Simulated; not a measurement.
# AlN (F-43m): N_Al, q = −1, part 2 of 2

Aim: the structure, spin and electronic states of N_Al in AlN (F-43m) with charge −1. The model is a cell of 54 host atoms with 1 Al taken out and 1 N put in.

Plane-wave PAW DFT, r2SCAN; relaxation and single points of a defect supercell at fixed charge in a uniform background.

So far. Step 2 (Relaxing the atoms, r2SCAN): Among the atoms that came to bonding distance: N34–N35 1.36 Å (from 1.89).

## (3) Single point

Level of this step: plane-wave PAW DFT, r2SCAN; single point of a charged defect supercell on the structure relaxed with r2SCAN.

Defect states can disperse in a cell of this size, so the energy is taken again at a 2×2×2 shifted mesh, on the relaxed structure. This run also reports how far each state near the gap is spread, and the spin density at the nuclei.

The sampling is now a 2×2×2 shifted mesh.

qm1_M1.point/input.yaml reads:

```yaml
crystal:
  checkpoint: "../qm1_M1.relax.run"
  host: checkpoint
total_charge: -1
basis:
  ecutwfc: 500
  xc_grid: 2
hamiltonian:
  xc: r2scan
kpoints:
  mp_grid: { grid: [2, 2, 2], shift: [0.5, 0.5, 0.5] }
magnetization:
  spin_polarized: true
  initial_magnetization: 1
  spin_locking: { lock_magnetization: hard }
scf:
  occupations: { method: fermi_dirac, width: 0.01 }
  max_iter: 80
output:
  forces: true
  eigenvalues: true
  charged_corrections:
    epsilon: 4.64
    static_epsilon: 8.52
    defect_position: [0.333333, 0.666667, 0.666667]
  eigenstates: { localisation: true }
  populations: true
  efg: {}
checkpoint:
  read: "../qm1_M1.relax.run"
  write: "../qm1_M1.point.run"
  compress: false
  write_wavefunctions: false
  write_every: 100000
```

On the command line:

```console
$ dft run input.yaml --threads 4 --pin off --max-ram 7536MiB --backend cpu --events-out ev --progress --plain --runs-dir out
```

Numbers of over 12 decimals in the logs are rounded to 6 here.

The program printed:

```text
[...]
crystal.checkpoint: the structure is that of <dir>, a `relax` run, at its step 19: its result, under r2scan at a charge of -1 e; 54 atoms read, 0 with a starting moment; crystal.structure_sha256 for this input is
[...]
Crystal: 54 atoms, lattice volume = 563.217 Å³
Basis set: ecut = 500 eV, 14331 PW (Γ), exchange–correlation on 144×144×144 points (8 copies of the dense FFT grid, shifted against one another)
Bands: 164, of which v1, the nominal top of the filled ones, is band 110 counted from 1 (109 counted from 0)
Symmetry: 1 space group operations
[...]
k-points: 4 of 8 (time reversal used)
[...]
Stability of the state it starts from, as read at its close in the collinear treatment: not read, because the mixer in use, unlike msr1, does not test its closes by its own steps (another_mixer); its run was given moments
Starting moments: Σ|m| = 1 μB on 54 of 54 sites; this step starts from the density that it was given
[...]
SCF iter  10: F=-24892.967505 eV  HF=-24892.967505 eV  |F-HF|=2.96e-8  |Δ(HF+E_count)|=   1.35e-7  Δρ=1.86e-6 (↑1.86e-6 ↓1.84e-6)  dr2=5.60e-8  dr2_τ=6.67e-10  dr2_m=9.53e-10  M=1.000 μB ∫|m|=1.105 μB  ethr=4.57e-11  ⟨swp⟩=10.6  Hψ=6120  notcnv=0
SCF 1 converged in 10 iterations: F = -24892.967505 eV  dr2 = 5.60e-8
[...]
this state was not tested for a lower state beside it, because the mixer in use, unlike msr1, does not test its closes by its own steps (another_mixer; see scf.mixing.algorithm and scf.lower_state_search)
SCF converged after 10 iterations
Magnetization: 1.0000 μB (110.0000 up, 109.0000 down)
Absolute magnetization: 1.1083 μB (∫|ρ↑−ρ↓|, with the PAW one-centre terms)
[...]
Per-site moments (μB) at R_I (Å): [(-1.0293366733292966e-5, 0.778231), (0.000146089, 0.779201), (8.525243763774438e-5, 0.776233), [... 51 left out ...]
Free energy (F): -24892.967505 eV
[...]
Internal energy: -24892.967505 eV  (E = F + TS)
E sigma→0 (E₀):  -24892.967505 eV
Fermi energy:    8.903397 (↑ 8.903441, ↓ 8.889935) eV
[...]
--- Forces (eV/Å), atoms counted from 1 ---
  atom   1  Al     0.02434679     0.05785220     0.05594957
  atom   2  N     -0.03193948    -0.03308292    -0.03232179
  [... 10 atoms left out ...]
  atom  13  Al    -0.02588898     0.06606797     0.07475444
  [... 3 atoms left out ...]
  atom  17  Al    -0.00758544     0.03835620     0.02822019
  atom  18  N     -0.00453996     0.25199959    -0.05679813
  [... 6 atoms left out ...]
  atom  25  Al     0.06423360    -0.02559693     0.07562868
  [... 3 atoms left out ...]
  atom  29  Al     0.03711247    -0.00623089     0.02800809
  atom  30  N      0.25246069    -0.00115268    -0.05519971
  atom  31  Al     0.03310642     0.03441136     0.04483700
  [... 2 atoms left out ...]
  atom  34  N      0.08779603     0.08873162     0.12039423
  atom  35  N     -0.22535625    -0.22518043     0.00145494
  atom  36  N     -0.12370097    -0.12494973    -0.09394142
  [... 18 atoms left out ...]
  max |Σ_I F_I| component: 3.93e-2 eV/Å
--- PAW observables at the nuclei: V_zz in 10²¹ V/m², potentials from the cell's mean, atoms counted from 1 ---
  [... 24 lines on atoms farther from the defect left out ...]
  atom  13  Al V_zz =    -1.584852   η = 0.6699   by run symmetry: allowed
            electrostatic potential = -1230.636917 V   contact ρ = 10063.751036 e/Å³   contact ρ_s (e/Å³): all electrons -0.022870, valence -0.021854
  [... 6 lines on atoms farther from the defect left out ...]
  atom  17  Al V_zz =    -1.599137   η = 0.1350   by run symmetry: allowed
[...]
atom  18  N  V_zz =    +4.221905   η = 0.0791   by run symmetry: allowed
[...]
atom  25  Al V_zz =    -1.576173   η = 0.6750   by run symmetry: allowed
[...]
atom  29  Al V_zz =    -1.595942   η = 0.1388   by run symmetry: allowed
[...]
atom  30  N  V_zz =    +4.247184   η = 0.0797   by run symmetry: allowed
[...]
atom  31  Al V_zz =    -2.862843   η = 0.1721   by run symmetry: allowed
[...]
atom  34  N  V_zz =    +5.726631   η = 0.3845   by run symmetry: allowed
[...]
atom  35  N  V_zz =    -8.846399   η = 0.8424   by run symmetry: allowed
[...]
atom  36  N  V_zz =    -1.784014   η = 0.0022   by run symmetry: allowed
[...]
--- Charged-cell corrections in eV (Makov–Payne, q = -1.000 e, ε = 4.640 of the electrons, 8.520 with the ions) ---
[...]
E_corr1          = +0.542689  (monopole, q²α_M/2εL)
  F Makov-Payne    = n/a  (the rows are of the electrons' constant alone; dft place-levels tells what screens the charge)
[...]
--- Band table (eV; the first three rows and the last of 8) ---
[...]
[... further k-points left out ...]
--- Löwdin populations: 54 sites ---
  site symbol       q [e]    m [muB]
     0     Al      1.8809    -0.0000
     1      N      6.0668     0.0002
  [... 10 atoms left out ...]
    12     Al      1.8783    -0.0012
  [... 3 atoms left out ...]
    16     Al      1.8689     0.0002
    17      N      5.9432     0.0810
  [... 6 atoms left out ...]
    24     Al      1.8783    -0.0012
  [... 3 atoms left out ...]
    28     Al      1.8689     0.0002
    29      N      5.9425     0.0802
    30     Al      1.8893     0.0000
  [... 2 atoms left out ...]
    33      N      5.5764     0.1241
    34      N      5.0573     0.6005
    35      N      6.1083     0.0171
  [... 18 atoms left out ...]
  spilling = 0.008649 (of n_electrons = 219.000000)
```

The job ended after 1.8 min (4 threads of Arm Neoverse V1, shared host; peak memory 2.9 GiB; 7.1 min of CPU time).

Under r2SCAN at a 2×2×2 shifted mesh the largest force component on this structure is 0.25 eV/Å, so it isn't at rest in these settings.

From eigenstates.tsv, first k-point; energies on the run's zero. The participation number counts the atoms that a state is spread over, of 54; bands count from 0.

| spin | band | energy (eV) | occupation | participation | largest share on | share |
| --- | --- | --- | --- | --- | --- | --- |
| down | 103 | 6.291 | 1.00 | 23.3 | N2 | 0.08 |
| down | 104 | 6.551 | 1.00 | 9.7 | N36 | 0.27 |
| down | 105 | 6.553 | 1.00 | 8.4 | N36 | 0.30 |
| down | 106 | 7.045 | 1.00 | 9.6 | N30 | 0.19 |
| down | 107 | 7.293 | 1.00 | 8.0 | N36 | 0.23 |
| down | 108 | 7.959 | 1.00 | 4.5 | N36 | 0.43 |
| down | 109 | 9.581 | 0.00 | 3.9 | N35 | 0.47 |
| down | 110 | 9.967 | 0.00 | 4.7 | N35 | 0.40 |
| down | 111 | 11.715 | 0.00 | 45.9 | Al9 | 0.04 |
| down | 112 | 11.755 | 0.00 | 46.4 | Al37 | 0.04 |
| down | 113 | 11.821 | 0.00 | 46.8 | Al9 | 0.04 |
| up | 104 | 6.525 | 1.00 | 11.1 | N36 | 0.24 |
| up | 105 | 6.536 | 1.00 | 8.8 | N36 | 0.29 |
| up | 106 | 6.887 | 1.00 | 11.9 | N30 | 0.16 |
| up | 107 | 6.956 | 1.00 | 8.6 | N35 | 0.21 |
| up | 108 | 7.540 | 1.00 | 6.6 | N36 | 0.28 |
| up | 109 | 8.143 | 1.00 | 6.5 | N36 | 0.31 |
| up | 110 | 9.571 | 0.00 | 4.7 | N35 | 0.39 |
| up | 111 | 11.703 | 0.00 | 46.2 | Al21 | 0.03 |
| up | 112 | 11.732 | 0.00 | 45.5 | Al37 | 0.04 |
| up | 113 | 11.810 | 0.00 | 46.9 | Al9 | 0.04 |
| up | 114 | 12.001 | 0.00 | 48.1 | N40 | 0.03 |

Under r2SCAN at the first k-point of a 2×2×2 shifted mesh, the highest filled state is spin up, spread over 7 of 54 atoms, and the lowest empty one, 1.43 eV above it, is spin up, spread over 5 of 54 atoms.

Valence electrons by atom (Löwdin), nearest atoms first, with the excess over far atoms of the same element, which can also hold differences between inequivalent host sites (the log counts sites from 0):

| atom | distance from the centre (Å) | electrons | excess |
| --- | --- | --- | --- |
| N35 | 0.90 | 5.057 | -1.011 |
| N34 | 1.81 | 5.576 | -0.492 |
| N18 | 2.09 | 5.943 | -0.126 |
| N30 | 2.09 | 5.943 | -0.126 |
| N36 | 2.09 | 6.108 | 0.040 |
| Al17 | 3.05 | 1.869 | -0.013 |
| Al29 | 3.05 | 1.869 | -0.013 |
| Al13 | 3.06 | 1.878 | -0.003 |

The largest moments in the atoms' spheres: N35 0.32, N34 0.06, N18 0.06, N30 0.06, N32 0.02, N36 0.01 μB.

Contact couplings A = (2/3) μ0 ge μB gN μN ρs / (2S h), for each element's most abundant magnetic isotope:

| atom | isotope | distance from the centre (Å) | contact spin density (e/Å³) | A (MHz) |
| --- | --- | --- | --- | --- |
| N35 | 14N | 0.90 | 2.32 | 111.0 |
| N18 | 14N | 2.09 | 0.228 | 10.9 |
| N30 | 14N | 2.09 | 0.226 | 10.8 |
| Al33 | 27Al | 3.14 | 0.0472 | 8.2 |
| Al17 | 27Al | 3.05 | -0.0342 | -5.9 |
| Al29 | 27Al | 3.05 | -0.0342 | -5.9 |
| N34 | 14N | 1.81 | 0.109 | 5.2 |
| Al13 | 27Al | 3.06 | -0.0229 | -4.0 |
| Al25 | 27Al | 3.07 | -0.0228 | -3.9 |
| N32 | 14N | 4.70 | 0.0800 | 3.8 |

From the caveats of place-levels on the r2SCAN run of this state at a 2×2×2 shifted mesh, each cut to its opening words:

- charge −1 (1 μB): its alignment with the host at atomic sites is doubtful: the mean over the far sites moves by +0.1810 eV from their farther parts to their nearer, more than [...]
- charge −1 (1 μB): flagged: stability check not made

## (4) Summary of results

```json
{
  "charge": "−1",
  "total moment": "1.00 μB, locked in the input",
  "energy gained in the first finished relaxation of this state as set up": "3.29 eV, from the randomly displaced start",
  "largest displacement from the ideal sites": "0.90 Å",
  "neighbours of N35": "N 1.36, N 2.17, N 2.17, Al 2.27, Al 2.57, Al 2.57 Å",
  "correction by place-levels, image charge and alignment (r2SCAN)": "0.43 eV",
  "move of N35 off its site": "0.90 Å",
  "highest filled state at the first k-point": "spin up, spread over 7 of 54 atoms",
  "lowest empty state at the first k-point": "1.43 eV above it, spin up, spread over 5 of 54 atoms"
}
```

In words: At charge −1 the cell relaxes by 3.29 eV from its start (a figure that depends in part on that start) in its first finished relaxation; after the last one (r2SCAN) atoms stand up to 0.90 Å from the ideal sites; at the first k-point the highest filled state is spread over 7 of 54 atoms and the lowest empty one lies 1.43 eV above it. place-levels (r2SCAN) holds charge −1 at 1 μB, and puts (0/−1) at 2.60 eV and (−1/−2) at 3.56 eV above the valence top, with a gap of 3.93 eV. The energy fell by 3.291 eV from the randomly displaced start; against the sites as typed, N35 ends farthest off, by 0.90 Å, once the mean shift is taken out. N35 ends 0.90 Å from where it was put, so the defect's name tells the start alone. Against a neutral run at the same places, place-levels reads the difference in charge as narrow (1.16 Å where it is widest against the cell, wide from 1.31 Å); the carrier so read can be that of either run. Keep in mind: r2SCAN makes the gap too small and tends to spread out bound carriers; force components of up to 0.25 eV/Å remain in a run at the final settings.

[Logs are printed without paths, hosts, clocks, repeated set-up lines and the standing remarks that a program may print on its own settings, such as how far it seeks lower states.]

[Hosts, paths, dates, database ids (printed as entryN), source tags and the programs' standing remarks are cut or masked in the printed files.]

[A defect's name tells the site on which it was built; relaxed atoms can leave that site.]

[For some hosts the program warned that the k-mesh of the response run may be too coarse for force constants and the static dielectric constant; such warnings are not shown here.]
